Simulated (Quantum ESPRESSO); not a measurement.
# CrSe2: parallel and opposed starts

Does CrSe2 prefer parallel or opposed moments?

Calculated with Quantum ESPRESSO 7.5; PBEsol with U = 3.5 eV on Cr d (ortho-atomic projectors); plane waves with GBRV 1.5 PBEsol potentials, no spin-orbit coupling.

**1. The structure**

The structure is trigonal, space group P-3m1 (No. 164). Conventional cell: a = 3.528 Å, b = 3.528 Å, c = 5.773 Å, α = 90.00°, β = 90.00°, γ = 120.00°. Cr has 6 Se at 2.49 Å nearest. Nearest to Se lie 3 Cr at 2.49 Å. Farther neighbours and most contacts between anions are not listed.

As a file:

```cif
data_structure
_symmetry_space_group_name_H-M 'P-3m1'
_symmetry_Int_Tables_number 164
_cell_length_a 3.5281
_cell_length_b 3.5281
_cell_length_c 5.7730
_cell_angle_alpha 90.000
_cell_angle_beta 90.000
_cell_angle_gamma 120.000
_cell_volume 62.23
loop_
_atom_site_label
_atom_site_type_symbol
_atom_site_symmetry_multiplicity
_atom_site_Wyckoff_symbol
_atom_site_fract_x
_atom_site_fract_y
_atom_site_fract_z
_atom_site_occupancy
Cr1 Cr 1 a 0.00000 0.00000 0.00000 1
Se1 Se 2 d 0.66667 0.33333 0.75285 1
```

The cell comes from Materials Project 2023-11-01, a database of computed structures, and need not be the stable phase.

**2. Start 1: ferro +**

The signs are those of the starting moments on the seeded atoms, the atoms that are given a moment.

The input, pw.in:

```
&CONTROL
  calculation = 'scf'
  prefix = 'pwscf'
  outdir = './tmp'
  pseudo_dir = './pseudo'
  disk_io = 'nowf'
/
&SYSTEM
  ibrav = 0
  celldm(1) = 8
  nat = 3
  ntyp = 2
  ecutwfc = 40
  ecutrho = 280
  nbnd = 22
  occupations = 'smearing'
  smearing = 'fd'
  degauss = 0.00146997
  nspin = 2
  starting_magnetization(1) = 0.2143
  starting_magnetization(2) = 0
/
&ELECTRONS
  conv_thr = 6d-09
  electron_maxstep = 150
  mixing_beta = 0.3
/
ATOMIC_SPECIES
Cr     51.9961 cr_pbesol_v1.5.uspp.F.UPF
Se     78.9710 se_pbesol_v1.uspp.F.UPF
CELL_PARAMETERS alat
   0.8333847648077    0.0000000000000    0.0000000000000
  -0.4166923824039    0.7217323774408    0.0000000000000
   0.0000000000000    0.0000000000000    1.3636799600999
ATOMIC_POSITIONS crystal
Cr      0.0000000000    0.0000000000    0.0000000000
Se      0.6666666700    0.3333333300    0.7528510100
Se      0.3333333300    0.6666666700    0.2471489900
K_POINTS automatic
8 8 4 0 0 0
HUBBARD {ortho-atomic}
U Cr-3d 3.5000
```

Started as:

```bash
$ OMP_NUM_THREADS=1 mpirun -n 4 pw.x -nk 4 -in pw.in > pw.out
```

The log of the run:

```text
Program PWSCF v.7.5 starts

     Message from routine setup:
     using ibrav=0 with symmetry is DISCOURAGED, use correct ibrav instead

     K-points division:     npool     =       4
     Subspace diagonalization in iterative solution of the eigenvalue problem:

     G-vector sticks info
     --------------------
     sticks:   dense  smooth     PW     G-vecs:    dense   smooth      PW
     Sum         847     499    151                33233    14401    2431

     Using Slab Decomposition

     bravais-lattice index     =            0
     lattice parameter (alat)  =       8.0000  a.u.
     unit-cell volume          =     419.9564 (a.u.)^3
     number of atoms/cell      =            3
     number of atomic types    =            2
     number of electrons       =        26.00
     number of Kohn-Sham states=           22
     kinetic-energy cutoff     =      40.0000  Ry
     charge density cutoff     =     280.0000  Ry
     scf convergence threshold =      6.0E-09
     mixing beta               =       0.3000
     number of iterations used =            8  plain     mixing
     Exchange-correlation= SLA  PW   PSX  PSC
                           (   1   4  10   8   0   0   0)
     Hubbard projectors: ortho-atomic
     Hubbard parameters of DFT+U (Dudarev formulation) in eV:
     U(Cr-3d) =  3.5000

     Internal variables: lda_plus_u =T, lda_plus_u_kind = 0

     Internal variables: orbital_resolved =F, hub_pot_fix =F, apply_U = F

     celldm(1)=   8.000000  celldm(2)=   0.000000  celldm(3)=   0.000000
     celldm(4)=   0.000000  celldm(5)=   0.000000  celldm(6)=   0.000000

     crystal axes: (cart. coord. in units of alat)
               a(1) = (   0.833385   0.000000   0.000000 )
               a(2) = (  -0.416692   0.721732   0.000000 )
               a(3) = (   0.000000   0.000000   1.363680 )

     reciprocal axes: (cart. coord. in units 2 pi/alat)
               b(1) = (  1.199926  0.692778 -0.000000 )
               b(2) = (  0.000000  1.385555  0.000000 )
               b(3) = (  0.000000 -0.000000  0.733310 )

     PseudoPot. # 1 for Cr read from file:
     cr_pbesol_v1.5.uspp.F.UPF
     Pseudo is Ultrasoft + core correction, Zval = 14.0
     Generated by new atomic code, or converted to UPF format
     Using radial grid of  857 points,  6 beta functions with:
                l(1) =   0
                l(2) =   0
                l(3) =   1
                l(4) =   1
                l(5) =   2
                l(6) =   2
     Q(r) pseudized with  8 coefficients,  rinner =    0.950   0.950   0.950
                                                       0.950   0.950

     PseudoPot. # 2 for Se read from file:
     se_pbesol_v1.uspp.F.UPF
     Pseudo is Ultrasoft + core correction, Zval =  6.0
     Generated by new atomic code, or converted to UPF format
     Using radial grid of  877 points,  6 beta functions with:
                l(1) =   0
                l(2) =   0
                l(3) =   1
                l(4) =   1
                l(5) =   2
                l(6) =   2
     Q(r) pseudized with  8 coefficients,  rinner =    1.300   1.300   1.300
                                                       1.300   1.300

     atomic species   valence    mass     pseudopotential
     Cr               14.00    51.99610     Cr( 1.00)
     Se                6.00    78.97100     Se( 1.00)

     Starting magnetic structure
     atomic species   magnetization
     Cr              0.214
     Se              0.000

     12 Sym. Ops., with inversion, found

   Cartesian axes

     site n.     atom                  positions (alat units)
         1        Cr     tau(   1) = (   0.0000000   0.0000000   0.0000000  )
         2        Se     tau(   2) = (   0.4166924   0.2405775   1.0266478  )
         3        Se     tau(   3) = (  -0.0000000   0.4811549   0.3370321  )

     number of k points=    35  Fermi-Dirac smearing, width (Ry)=  0.0015
                       cart. coord. in units 2pi/alat
        k(    1) = (   0.0000000   0.0000000   0.0000000), wk =   0.0039062
        k(    2) = (   0.0000000   0.0000000   0.1833275), wk =   0.0078125
        k(    3) = (   0.0000000   0.0000000  -0.3666549), wk =   0.0039062
        k(    4) = (   0.0000000   0.1731944   0.0000000), wk =   0.0234375
        k(    5) = (   0.0000000   0.1731944   0.1833275), wk =   0.0234375
        [... 30 further k-points ...]

     Dense  grid:    33233 G-vectors     FFT dimensions: (  36,  36,  60)

     Smooth grid:    14401 G-vectors     FFT dimensions: (  27,  27,  45)

     Check: negative core charge=   -0.000002
     Generating pointlists ...
     new r_m :   0.2423 (alat units)  1.9386 (a.u.) for type    1
     new r_m :   0.2423 (alat units)  1.9386 (a.u.) for type    2

     Initial potential from superposition of free atoms

     starting charge      24.9999, renormalised to      26.0000

     negative rho (up, down):  9.869E-04 6.358E-04

     STARTING HUBBARD OCCUPATIONS:

     =================== HUBBARD OCCUPATIONS ===================
     ------------------------ ATOM    1 ------------------------
     Tr[ns(  1)] (up, down, total) =   3.40000  0.00000  3.40000
     Atomic magnetic moment for atom   1 =   3.40000
     [... lines left out ...]
     Number of occupied Hubbard levels =    3.4000

     Atomic wfc used for Hubbard projectors are orthogonalized

     Starting wfcs are   18 randomized atomic wfcs +    4 random wfcs

     Self-consistent Calculation

     iteration #  1     ecut=    40.00 Ry     beta= 0.30
     Davidson diagonalization with overlap
     ethr =  1.00E-02,  avg # of iterations =  5.3

     =================== HUBBARD OCCUPATIONS ===================
     ------------------------ ATOM    1 ------------------------
     Tr[ns(  1)] (up, down, total) =   3.19184  0.48257  3.67441
     Atomic magnetic moment for atom   1 =   2.70927
     [... lines left out ...]
     Number of occupied Hubbard levels =    3.6744

     negative rho (up, down):  7.571E-04 1.055E-03

     total energy              =    -261.69586241 Ry
     estimated scf accuracy    <       0.73412853 Ry

     total magnetization       =     2.07 Bohr mag/cell
     absolute magnetization    =     3.21 Bohr mag/cell

     iteration #  2     ecut=    40.00 Ry     beta= 0.30
     Davidson diagonalization with overlap
     ethr =  2.82E-03,  avg # of iterations =  1.9

     negative rho (up, down):  5.103E-04 1.141E-03

     total energy              =    -261.79523824 Ry
     estimated scf accuracy    <       1.07988211 Ry

     total magnetization       =     2.77 Bohr mag/cell
     absolute magnetization    =     3.81 Bohr mag/cell

     iteration #  3     ecut=    40.00 Ry     beta= 0.30
     Davidson diagonalization with overlap
     ethr =  2.82E-03,  avg # of iterations =  1.0

     negative rho (up, down):  1.335E-04 1.452E-03

     total energy              =    -261.90933220 Ry
     estimated scf accuracy    <       0.03237790 Ry

     total magnetization       =     2.60 Bohr mag/cell
     absolute magnetization    =     3.69 Bohr mag/cell

     [... further iterations left out ...]

     iteration # 10     ecut=    40.00 Ry     beta= 0.30
     Davidson diagonalization with overlap
     ethr =  4.96E-09,  avg # of iterations =  3.2

     negative rho (up, down):  0.000E+00 3.166E-03

     total energy              =    -261.92347479 Ry
     estimated scf accuracy    <       0.00000047 Ry

     total magnetization       =     2.60 Bohr mag/cell
     absolute magnetization    =     4.00 Bohr mag/cell

     iteration # 11     ecut=    40.00 Ry     beta= 0.30
     Davidson diagonalization with overlap
     ethr =  1.82E-09,  avg # of iterations =  2.0

     negative rho (up, down):  0.000E+00 3.166E-03

     total energy              =    -261.92347539 Ry
     estimated scf accuracy    <       0.00000002 Ry

     total magnetization       =     2.60 Bohr mag/cell
     absolute magnetization    =     4.00 Bohr mag/cell

     iteration # 12     ecut=    40.00 Ry     beta= 0.30
     Davidson diagonalization with overlap
     ethr =  9.58E-11,  avg # of iterations =  4.5

     negative rho (up, down):  0.000E+00 3.168E-03

     total energy              =    -261.92347546 Ry
     estimated scf accuracy    <       0.00000002 Ry

     total magnetization       =     2.60 Bohr mag/cell
     absolute magnetization    =     4.00 Bohr mag/cell

     iteration # 13     ecut=    40.00 Ry     beta= 0.30
     Davidson diagonalization with overlap
     ethr =  6.91E-11,  avg # of iterations =  1.8

     negative rho (up, down):  0.000E+00 3.168E-03

     Magnetic moment per site  (integrated on atomic sphere of radius R)
     atom   1 (R=0.242)  charge= 12.1092  magn=  2.9890
     atom   2 (R=0.242)  charge=  3.6734  magn= -0.2434
     atom   3 (R=0.242)  charge=  3.6734  magn= -0.2434

     End of self-consistent calculation

     =================== HUBBARD OCCUPATIONS ===================
     ------------------------ ATOM    1 ------------------------
     Tr[ns(  1)] (up, down, total) =   3.93272  0.58098  4.51370
     Atomic magnetic moment for atom   1 =   3.35173
     [... lines left out ...]
     Number of occupied Hubbard levels =    4.5137

     [... lines left out ...]
     the Fermi energy is     7.3909 ev

!    total energy              =    -261.92347551 Ry
     estimated scf accuracy    <          1.4E-09 Ry
     smearing contrib. (-TS)   =      -0.00007133 Ry
     internal energy E=F+TS    =    -261.92340418 Ry

     The total energy is F=E-TS. E is the sum of the following terms:
     one-electron contribution =    -141.69794804 Ry
     hartree contribution      =      80.32300243 Ry
     xc contribution           =     -81.18388779 Ry
     ewald contribution        =    -119.50823391 Ry
     Hubbard energy            =       0.14366313 Ry

     total magnetization       =     2.60 Bohr mag/cell
     absolute magnetization    =     4.00 Bohr mag/cell

     convergence has been achieved in  13 iterations

=------------------------------------------------------------------------------=
   JOB DONE.
=------------------------------------------------------------------------------=
```

It took 43 s on 4 MPI ranks of Intel Xeon at 2.50GHz (Skylake/Cascade Lake), shared host; peak memory 0.45 GiB.

Spin moment in the atom's sphere by atom:

| atom | spin moment in the atom's sphere (μB) |
| --- | --- |
| Cr1 | 2.99 |
| Se2 | -0.24 |
| Se3 | -0.24 |

This step gave:

* smearing term TS: 9.70e-4 eV
* magnetization: 2.605 μB
* absolute magnetization: 4.001 μB
* final state: ferromagnetic

[end of part 1 of 2]

[Logs and program files are shortened in this print: banners, set-up blocks, solver, clock and traceback lines can be left out without a mark of their own.]

[Logs are printed without paths, hosts, clocks, repeated set-up lines and the standing remarks that a program may print on its own settings, such as how far it seeks lower states.]

[Hosts, paths, dates, database ids (printed as entryN), source tags and the programs' standing remarks are cut or masked in the printed files.]

[Where a cell is said to come from a database of computed structures, the database is the Materials Project.]
